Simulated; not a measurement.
**Li9S3N (Pm-3m): the host for defect calculations**

Aim: the runs on the perfect crystal Li9S3N (Pm-3m) that a defect calculation needs first.

Method: plane-wave PAW DFT, PBEsol; relaxation of the defect-free supercell from random displacements, a test of the host's stability.

### Step 1. Set-up

The cell holds 104 atoms: 72 Li, 24 S and 8 N. Its edges and angles: a = 10.909 Å, b = 10.909 Å, c = 10.909 Å, α = 90.0°, β = 90.0°, γ = 90.0°.

### Step 2. Defect free supercell relaxed from displaced atoms

The input displaces the atoms at random before the relaxation, so that it can leave a symmetric saddle if there is one.

pristine.rattled/input.yaml reads:

```yaml
crystal:
  lattice:
    - [10.9094560341, 0.0, 0.0]
    - [0.0, 10.9094560341, 0.0]
    - [0.0, 0.0, 10.9094560341]
  atoms:
    - { symbol: Li, position: [0.391518633, 0.108481367, 0.391518633] }
    - { symbol: Li, position: [0.108481367, 0.108481367, 0.108481367] }
    - { symbol: Li, position: [0.391518633, 0.391518633, 0.391518633] }
    - { symbol: Li, position: [0.108481367, 0.391518633, 0.108481367] }
    - { symbol: Li, position: [0.391518633, 0.108481367, 0.108481367] }
    - { symbol: Li, position: [0.391518633, 0.391518633, 0.108481367] }
    - { symbol: Li, position: [0.25, 0.25, 0.25] }
    - { symbol: Li, position: [0.108481367, 0.391518633, 0.391518633] }
    - { symbol: Li, position: [0.108481367, 0.108481367, 0.391518633] }
    - { symbol: S, position: [0.25, 0.25, 0.0] }
    - { symbol: S, position: [0.0, 0.25, 0.25] }
    - { symbol: S, position: [0.25, 0.0, 0.25] }
    - { symbol: "N", position: [0.0, 0.0, 0.0] }
    - { symbol: Li, position: [0.391518633, 0.108481367, 0.891518633] }
    - { symbol: Li, position: [0.108481367, 0.108481367, 0.608481367] }
    - { symbol: Li, position: [0.391518633, 0.391518633, 0.891518633] }
    - { symbol: Li, position: [0.108481367, 0.391518633, 0.608481367] }
    - { symbol: Li, position: [0.391518633, 0.108481367, 0.608481367] }
    - { symbol: Li, position: [0.391518633, 0.391518633, 0.608481367] }
    - { symbol: Li, position: [0.25, 0.25, 0.75] }
    - { symbol: Li, position: [0.108481367, 0.391518633, 0.891518633] }
    - { symbol: Li, position: [0.108481367, 0.108481367, 0.891518633] }
    - { symbol: S, position: [0.25, 0.25, 0.5] }
    - { symbol: S, position: [0.0, 0.25, 0.75] }
    - { symbol: S, position: [0.25, 0.0, 0.75] }
    - { symbol: "N", position: [0.0, 0.0, 0.5] }
    - { symbol: Li, position: [0.391518633, 0.608481367, 0.391518633] }
    - { symbol: Li, position: [0.108481367, 0.608481367, 0.108481367] }
    - { symbol: Li, position: [0.391518633, 0.891518633, 0.391518633] }
    - { symbol: Li, position: [0.108481367, 0.891518633, 0.108481367] }
    - { symbol: Li, position: [0.391518633, 0.608481367, 0.108481367] }
    - { symbol: Li, position: [0.391518633, 0.891518633, 0.108481367] }
    - { symbol: Li, position: [0.25, 0.75, 0.25] }
    - { symbol: Li, position: [0.108481367, 0.891518633, 0.391518633] }
    - { symbol: Li, position: [0.108481367, 0.608481367, 0.391518633] }
    - { symbol: S, position: [0.25, 0.75, 0.0] }
    - { symbol: S, position: [0.0, 0.75, 0.25] }
    - { symbol: S, position: [0.25, 0.5, 0.25] }
    - { symbol: "N", position: [0.0, 0.5, 0.0] }
    - { symbol: Li, position: [0.391518633, 0.608481367, 0.891518633] }
    - { symbol: Li, position: [0.108481367, 0.608481367, 0.608481367] }
    - { symbol: Li, position: [0.391518633, 0.891518633, 0.891518633] }
    - { symbol: Li, position: [0.108481367, 0.891518633, 0.608481367] }
    - { symbol: Li, position: [0.391518633, 0.608481367, 0.608481367] }
    - { symbol: Li, position: [0.391518633, 0.891518633, 0.608481367] }
    - { symbol: Li, position: [0.25, 0.75, 0.75] }
    - { symbol: Li, position: [0.108481367, 0.891518633, 0.891518633] }
    - { symbol: Li, position: [0.108481367, 0.608481367, 0.891518633] }
    - { symbol: S, position: [0.25, 0.75, 0.5] }
    - { symbol: S, position: [0.0, 0.75, 0.75] }
    - { symbol: S, position: [0.25, 0.5, 0.75] }
    - { symbol: "N", position: [0.0, 0.5, 0.5] }
    - { symbol: Li, position: [0.891518633, 0.108481367, 0.391518633] }
    - { symbol: Li, position: [0.608481367, 0.108481367, 0.108481367] }
    - { symbol: Li, position: [0.891518633, 0.391518633, 0.391518633] }
    - { symbol: Li, position: [0.608481367, 0.391518633, 0.108481367] }
    - { symbol: Li, position: [0.891518633, 0.108481367, 0.108481367] }
    - { symbol: Li, position: [0.891518633, 0.391518633, 0.108481367] }
    - { symbol: Li, position: [0.75, 0.25, 0.25] }
    - { symbol: Li, position: [0.608481367, 0.391518633, 0.391518633] }
    - { symbol: Li, position: [0.608481367, 0.108481367, 0.391518633] }
    - { symbol: S, position: [0.75, 0.25, 0.0] }
    - { symbol: S, position: [0.5, 0.25, 0.25] }
    - { symbol: S, position: [0.75, 0.0, 0.25] }
    - { symbol: "N", position: [0.5, 0.0, 0.0] }
    - { symbol: Li, position: [0.891518633, 0.108481367, 0.891518633] }
    - { symbol: Li, position: [0.608481367, 0.108481367, 0.608481367] }
    - { symbol: Li, position: [0.891518633, 0.391518633, 0.891518633] }
    - { symbol: Li, position: [0.608481367, 0.391518633, 0.608481367] }
    - { symbol: Li, position: [0.891518633, 0.108481367, 0.608481367] }
    - { symbol: Li, position: [0.891518633, 0.391518633, 0.608481367] }
    - { symbol: Li, position: [0.75, 0.25, 0.75] }
    - { symbol: Li, position: [0.608481367, 0.391518633, 0.891518633] }
    - { symbol: Li, position: [0.608481367, 0.108481367, 0.891518633] }
    - { symbol: S, position: [0.75, 0.25, 0.5] }
    - { symbol: S, position: [0.5, 0.25, 0.75] }
    - { symbol: S, position: [0.75, 0.0, 0.75] }
    - { symbol: "N", position: [0.5, 0.0, 0.5] }
    - { symbol: Li, position: [0.891518633, 0.608481367, 0.391518633] }
    - { symbol: Li, position: [0.608481367, 0.608481367, 0.108481367] }
    - { symbol: Li, position: [0.891518633, 0.891518633, 0.391518633] }
    - { symbol: Li, position: [0.608481367, 0.891518633, 0.108481367] }
    - { symbol: Li, position: [0.891518633, 0.608481367, 0.108481367] }
    - { symbol: Li, position: [0.891518633, 0.891518633, 0.108481367] }
    - { symbol: Li, position: [0.75, 0.75, 0.25] }
    - { symbol: Li, position: [0.608481367, 0.891518633, 0.391518633] }
    - { symbol: Li, position: [0.608481367, 0.608481367, 0.391518633] }
    - { symbol: S, position: [0.75, 0.75, 0.0] }
    - { symbol: S, position: [0.5, 0.75, 0.25] }
    - { symbol: S, position: [0.75, 0.5, 0.25] }
    - { symbol: "N", position: [0.5, 0.5, 0.0] }
    - { symbol: Li, position: [0.891518633, 0.608481367, 0.891518633] }
    - { symbol: Li, position: [0.608481367, 0.608481367, 0.608481367] }
    - { symbol: Li, position: [0.891518633, 0.891518633, 0.891518633] }
    - { symbol: Li, position: [0.608481367, 0.891518633, 0.608481367] }
    - { symbol: Li, position: [0.891518633, 0.608481367, 0.608481367] }
    - { symbol: Li, position: [0.891518633, 0.891518633, 0.608481367] }
    - { symbol: Li, position: [0.75, 0.75, 0.75] }
    - { symbol: Li, position: [0.608481367, 0.891518633, 0.891518633] }
    - { symbol: Li, position: [0.608481367, 0.608481367, 0.891518633] }
    - { symbol: S, position: [0.75, 0.75, 0.5] }
    - { symbol: S, position: [0.5, 0.75, 0.75] }
    - { symbol: S, position: [0.75, 0.5, 0.75] }
    - { symbol: "N", position: [0.5, 0.5, 0.5] }
basis:
  ecutwfc: 420
  xc_grid: 2
hamiltonian:
  xc: pbesol
kpoints:
  mp_grid: { grid: [1, 1, 1], shift: [0.25, 0.25, 0.25] }
scf:
  occupations: { method: fermi_dirac, width: 0.01 }
  max_iter: 80
output:
  forces: true
relax:
  f_tol: 0.01
  max_steps: 120
  random_displacement: { amplitude: 0.08, seed: 750 }
checkpoint:
  write: "../pristine.rattled.run"
  compress: false
  write_wavefunctions: false
  write_every: 100000
```

Run with:

```console
dft run input.yaml --threads 4 --pin off --max-ram 7536MiB --backend cpu --events-out ev --progress --plain --runs-dir out
```

Numbers of over 12 decimals in the logs are rounded to 6 here.

The program printed:

```text
[... repeated set-up lines and file paths are left out, and long positions are rounded to six places ...]
Engine: dft, aarch64-unknown-linux-gnu
Pseudopotentials: kind: paw
Pseudopotential: Li, paw, valence charge 3, recommended cutoff 420 eV (normal), Li.paw
Pseudopotential: S, paw, valence charge 6, recommended cutoff 420 eV (normal), S.paw
Pseudopotential: N, paw, valence charge 5, recommended cutoff 420 eV (normal), N.paw
Functional definition: PBEsol
  exchange = pbesol_x
  correlation = pbesol_c
Crystal: 104 atoms, lattice volume = 1298.402 Å³
Basis set: ecut = 420 eV, 25413 PW (Γ), exchange–correlation on 150×150×150 points (8 copies of the dense FFT grid, shifted against one another)
Bands: 304, of which v1, the nominal top of the filled ones, is band 200 counted from 1 (199 counted from 0)
Symmetry: 1 space group operations
k-points: 1
Non-local potential: Li, projectors of the file, l = 0: 3, l = 1: 2, l = 2: 1
Non-local potential: S, projectors of the file, l = 0: 2, l = 1: 2, l = 2: 2
Non-local potential: N, projectors of the file, l = 0: 2, l = 1: 2, l = 2: 1
PAW form: soft (Blöchl's): semilocal exchange-correlation on the pseudo side does not see the compensation charge
PAW frozen core: S, regenerated for the run's functional, and the local potential with it (the file was generated under x = pbe(κ = 0.804, μ = 0.219515), c = pbe(β = 0.066725))
PAW frozen core: N, regenerated for the run's functional, and the local potential with it (the file was generated under x = pbe(κ = 0.804, μ = 0.219515), c = pbe(β = 0.066725))
PAW one-centre angular grid: Li, 110 points (default); XC on 64 Gauss nodes
PAW one-centre angular grid: S, 110 points (default); XC on 64 Gauss nodes
PAW one-centre angular grid: N, 110 points (default); XC on 64 Gauss nodes
Initial density: superposition of atomic densities (neutral atoms: chi_scale 0, normalization atom), corrected by the library's trained network
Initial wavefunctions: pseudopotential atomic-orbital guess
Functional: x = pbesol(κ = 0.804, μ = 0.123457), c = pbesol(β = 0.046)
SCF iter   1: F=—  HF=-38990.820786 eV  |F-HF|=—  |Δ(HF+E_count)|=         —  Δρ=5.72e-3  dr2=5.75e-1  ethr=1.77e-3  ⟨swp⟩=6.0  Hψ=1305  notcnv=0  defer=80
preconditioner: auto → Resta (q_TF=auto, 2.242 Å⁻¹)  ε∞=3.5  [insulator: Δε(μ)=2.825 eV  Ē_g=10.332 eV  σ=0.010 eV  W_gap=1.00  n_scr=250 (ndim 8)  ℏωp=16.5 eV  f_vac=0.000  D(μ)=0.00/eV (n_scr^D=0)  ε∞_Penn≈3.5]
SCF iter   2: F=—  HF=-38990.631864 eV  |F-HF|=—  |Δ(HF+E_count)|=   1.89e-1  Δρ=2.24e-3  dr2=1.01e-1  ethr=1.44e-4  ⟨swp⟩=2.0  Hψ=380  notcnv=0  defer=98
SCF iter   3: F=—  HF=-38990.602348 eV  |F-HF|=—  |Δ(HF+E_count)|=   2.95e-2  Δρ=4.27e-4  dr2=3.47e-3  ethr=2.51e-5  ⟨swp⟩=2.0  Hψ=340  notcnv=0  defer=98
SCF iter   4: F=—  HF=-38990.601720 eV  |F-HF|=—  |Δ(HF+E_count)|=   6.27e-4  Δρ=8.17e-5  dr2=2.05e-4  ethr=8.67e-7  ⟨swp⟩=2.0  Hψ=305  notcnv=0  defer=98
SCF iter   5: F=—  HF=-38990.600765 eV  |F-HF|=—  |Δ(HF+E_count)|=   9.55e-4  Δρ=1.75e-5  dr2=5.11e-6  ethr=5.13e-8  ⟨swp⟩=2.0  Hψ=480  notcnv=0  defer=98
SCF iter   6: F=-38990.600765 eV  HF=-38990.600765 eV  |F-HF|=1.48e-7  |Δ(HF+E_count)|=   1.08e-7  Δρ=4.07e-6  dr2=2.75e-7  ethr=6.25e-10  ⟨swp⟩=3.0  Hψ=708  notcnv=0
SCF 1 converged in 6 iterations: F = -38990.600765 eV  dr2 = 2.75e-7
  greatest PAW one-centre occupation: 1.000 electrons in one spin orbital (limit 2), on the Li atom at site 31 (counted from 0), in its partial waves of l = 0
relax step   1: F+E_penalty+E_count = -38990.60076496 eV  Δ(F+E_penalty+E_count) = +0.000e0 eV  max|allowed force component| = 9.050e-1 eV/Å  Δτ_max = 0.0000 Å  (6 SCF iters, dr2 threshold 2.50e-6 eV, accepted)
[...]
relax step   2: F+E_penalty+E_count = -38991.70068846 eV  Δ(F+E_penalty+E_count) = -1.100e0 eV  max|allowed force component| = 3.531e-1 eV/Å  Δτ_max = 0.1233 Å  (6 SCF iters, dr2 threshold 5.12e-5 eV, accepted)
relax step   3: F+E_penalty+E_count = -38992.03075496 eV  Δ(F+E_penalty+E_count) = -3.301e-1 eV  max|allowed force component| = 1.166e-2 eV/Å  Δτ_max = 0.1003 Å  (6 SCF iters, dr2 threshold 7.79e-6 eV, accepted)
relax step   4: F+E_penalty+E_count = -38992.03075504 eV  Δ(F+E_penalty+E_count) = -7.215e-8 eV  max|allowed force component| = 1.165e-2 eV/Å  Δτ_max = 0.0000 Å  (6 SCF iters, accepted)
[...]
relax step   5: F+E_penalty+E_count = -38992.03070510 eV  Δ(F+E_penalty+E_count) = +4.993e-5 eV  max|allowed force component| = 9.586e-3 eV/Å  Δτ_max = 0.0110 Å  (6 SCF iters, accepted)
SCF converged after 6 iterations
Free energy (F): -38992.030705 eV
Harris-Foulkes:  -38992.030705 eV  (|F-HF|=7.28e-11)
Internal energy: -38992.030705 eV  (E = F + TS)
E sigma→0 (E₀):  -38992.030705 eV
Fermi energy:    5.115831 eV
--- Per-component energies (eV) ---
  E_band       = -5945.545821
  E_kinetic    = 5254.122722
  E_local      = -12716.046852  (includes V_loc(G=0)·N_el)
  E_nonlocal   = -1335.182866
  E_hartree    = 3866.083928
  E_xc         = -3600.999287
  E_vxc        = -3768.346717  (∫ρ·V_xc dr)
  E_paw        = -16410.771935  (= ΣΔE_a)
  E_vpaw       = -1112.261915  (= ΣTr[D̂ρ^β])
  E_aug_tail   = 0.002064  (compensation charges beyond the density's cutoff)
  E_ewald      = -14050.950052
  E_core_change = 1.711574  (= ΣΔE_core)
  E_smearing   = -0.000000  (= −TS)
  E_closure    = 0.000000  (closes the sum)
  Σ components = -38992.030705   (vs F -38992.030705, Δ=0.00e0)
--- Forces (eV/Å), atoms counted from 1 ---
  atom   1  Li    -0.00674698    -0.00801303    -0.00747245
  atom   2  Li    -0.00518485    -0.00430874    -0.00510753
  atom   3  Li     0.00430289     0.00457015     0.00540983
  atom   4  Li     0.00547158     0.00769471     0.00705858
  atom   5  Li     0.00747772     0.00580931     0.00690700
  atom   6  Li    -0.00624656    -0.00637594    -0.00900479
  atom   7  Li     0.00013602     0.00000337    -0.00043583
  atom   8  Li    -0.00837588    -0.00567793    -0.00826342
  atom   9  Li     0.00614211     0.00685681     0.00829556
  atom  10  S     -0.00009369     0.00032553    -0.00011756
  atom  11  S     -0.00011324    -0.00003279    -0.00017361
  atom  12  S     -0.00028350    -0.00003332     0.00003841
  atom  13  N      0.00044890    -0.00005819    -0.00056682
  atom  14  Li    -0.00530622    -0.00756685    -0.00726400
  atom  15  Li    -0.00509596    -0.00432623    -0.00601275
  atom  16  Li     0.00448152     0.00556263     0.00600242
  atom  17  Li     0.00675910     0.00702555     0.00668242
  atom  18  Li     0.00864665     0.00632333     0.00740899
  atom  19  Li    -0.00657956    -0.00603736    -0.00958644
  atom  20  Li     0.00000759    -0.00002145    -0.00024707
  atom  21  Li    -0.00752482    -0.00561336    -0.00721650
  atom  22  Li     0.00614852     0.00638255     0.00868893
  atom  23  S      0.00004270     0.00005880    -0.00031659
  atom  24  S      0.00056119     0.00018375     0.00024382
[...]
atom  97  Li    -0.00744068    -0.00597432    -0.00877883
  atom  98  Li     0.00048222    -0.00021594    -0.00007030
  atom  99  Li    -0.00762434    -0.00673108    -0.00691799
  atom 100  Li     0.00640425     0.00736418     0.00908826
  atom 101  S     -0.00012045     0.00007763    -0.00007774
  atom 102  S     -0.00007035    -0.00017015    -0.00018296
  atom 103  S     -0.00016328    -0.00007793    -0.00022465
  atom 104  N      0.00017325    -0.00002124     0.00023667
  max |Σ_I F_I| component: 5.25e-6 eV/Å
--- Relaxed structure (5 steps of the walk, 5 accepted, 0 SCFs on fresh bases) ---
  F+E_penalty+E_count = -38992.03070510 eV   max|allowed force component| = 9.586e-3 eV/Å
  atoms:
    - { symbol: Li, position: [0.391512, 0.109097, 0.391903] }
    - { symbol: Li, position: [0.108320, 0.108640, 0.108637] }
    - { symbol: Li, position: [0.391260, 0.391623, 0.391640] }
    - { symbol: Li, position: [0.108057, 0.391233, 0.108396] }
    - { symbol: Li, position: [0.390861, 0.108473, 0.108403] }
    - { symbol: Li, position: [0.391492, 0.391859, 0.109079] }
    - { symbol: Li, position: [0.249709, 0.250153, 0.250190] }
    - { symbol: Li, position: [0.108690, 0.391836, 0.391979] }
    - { symbol: Li, position: [0.108073, 0.108364, 0.391257] }
    - { symbol: S, position: [0.249753, 0.250132, 0.000115] }
    - { symbol: S, position: [-0.000195, 0.250132, 0.250142] }
    - { symbol: S, position: [0.249765, 0.000157, 0.250143] }
    - { symbol: N, position: [-0.000235, 0.000139, 0.000139] }
    - { symbol: Li, position: [0.391425, 0.109023, 0.891888] }
    - { symbol: Li, position: [0.108237, 0.108649, 0.608714] }
    - { symbol: Li, position: [0.391250, 0.391601, 0.891604] }
    - { symbol: Li, position: [0.107992, 0.391285, 0.608471] }
    - { symbol: Li, position: [0.390800, 0.108391, 0.608394] }
    - { symbol: Li, position: [0.391502, 0.391891, 0.609112] }
    - { symbol: Li, position: [0.249757, 0.250161, 0.750136] }
    - { symbol: Li, position: [0.108651, 0.391849, 0.891888] }
    - { symbol: Li, position: [0.108000, 0.108403, 0.891182] }
    - { symbol: S, position: [0.249753, 0.250142, 0.500194] }
    - { symbol: S, position: [-0.000285, 0.250139, 0.750127] }
    - { symbol: S, position: [0.249770, 0.000105, 0.750136] }
    - { symbol: N, position: [-0.000241, 0.000128, 0.500132] }
    - { symbol: Li, position: [0.391475, 0.609048, 0.391858] }
    - { symbol: Li, position: [0.108257, 0.608649, 0.108658] }
    - { symbol: Li, position: [0.391228, 0.891671, 0.391580] }
    - { symbol: Li, position: [0.108015, 0.891219, 0.108429] }
    - { symbol: Li, position: [0.390845, 0.608396, 0.108407] }
    - { symbol: Li, position: [0.391454, 0.891935, 0.109066] }
[...]
- { symbol: S, position: [0.249772, 0.750141, 0.000173] }
    - { symbol: S, position: [-0.000283, 0.750128, 0.250125] }
    - { symbol: S, position: [0.249758, 0.500113, 0.250146] }
    - { symbol: N, position: [-0.000247, 0.500140, 0.000134] }
[...]
- { symbol: S, position: [0.249777, 0.750148, 0.500086] }
    - { symbol: S, position: [-0.000192, 0.750159, 0.750145] }
    - { symbol: S, position: [0.249757, 0.500152, 0.750144] }
    - { symbol: N, position: [-0.000246, 0.500158, 0.500136] }
[...]
- { symbol: S, position: [0.749762, 0.250130, 0.000160] }
    - { symbol: S, position: [0.499765, 0.250134, 0.250146] }
    - { symbol: S, position: [0.749766, 0.000119, 0.250125] }
    - { symbol: N, position: [0.499754, 0.000159, 0.000141] }
[...]
- { symbol: S, position: [0.749765, 0.250132, 0.500071] }
    - { symbol: S, position: [0.499752, 0.250142, 0.750129] }
    - { symbol: S, position: [0.749760, 0.000189, 0.750132] }
    - { symbol: N, position: [0.499765, 0.000147, 0.500121] }
[...]
- { symbol: S, position: [0.749747, 0.750142, 0.000102] }
    - { symbol: S, position: [0.499752, 0.750140, 0.250122] }
    - { symbol: S, position: [0.749757, 0.500163, 0.250127] }
    - { symbol: N, position: [0.499749, 0.500120, 0.000140] }
[...]
- { symbol: Li, position: [0.608273, 0.608657, 0.608651] }
    - { symbol: Li, position: [0.891279, 0.891658, 0.891556] }
    - { symbol: Li, position: [0.608081, 0.891290, 0.608388] }
    - { symbol: Li, position: [0.890861, 0.608427, 0.608451] }
    - { symbol: Li, position: [0.891562, 0.891856, 0.609115] }
    - { symbol: Li, position: [0.749680, 0.750160, 0.750152] }
    - { symbol: Li, position: [0.608697, 0.891935, 0.891870] }
    - { symbol: Li, position: [0.608006, 0.608367, 0.891191] }
    - { symbol: S, position: [0.749759, 0.750145, 0.500177] }
    - { symbol: S, position: [0.499775, 0.750153, 0.750138] }
    - { symbol: S, position: [0.749753, 0.500133, 0.750133] }
    - { symbol: N, position: [0.499761, 0.500142, 0.500130] }
```

The job ended after 4.2 min (4 threads of Arm Neoverse N1, shared host; peak memory 2.2 GiB).

Step by step:

```tsv
step	energy less that of the first step (eV)	largest force component (eV/Å)
1	0.0000	0.9050
2	-1.0999	0.3531
3	-1.4300	0.0117
4	-1.4300	0.0117
5	-1.4299	0.0096
```

The relaxation ends 14 meV an atom lower than the displaced start, with a largest force component of 0.0096 eV/Å.

### Step 3. What came out

| Quantity | Value |
| --- | --- |
| symmetric supercell less the displaced and relaxed one | -0.001 eV |

**Reading.** The energy fell by 1.430 eV from the randomly displaced start; against the sites as typed, Li35 ends farthest off, by 0.01 Å, once the mean shift is taken out. The displaced cell ends within 0.01 eV of the symmetric one, so no lower structure shows in this supercell. All at zero temperature.

[Logs are printed without paths, hosts, clocks, repeated set-up lines and the standing remarks that a program may print on its own settings, such as how far it seeks lower states.]

[Hosts, paths, dates, database ids (printed as entryN), source tags and the programs' standing remarks are cut or masked in the printed files.]

[Runs of the host that timed out are not shown.]

[For some hosts the program warned that the k-mesh of the response run may be too coarse for force constants and the static dielectric constant; such warnings are not always shown.]
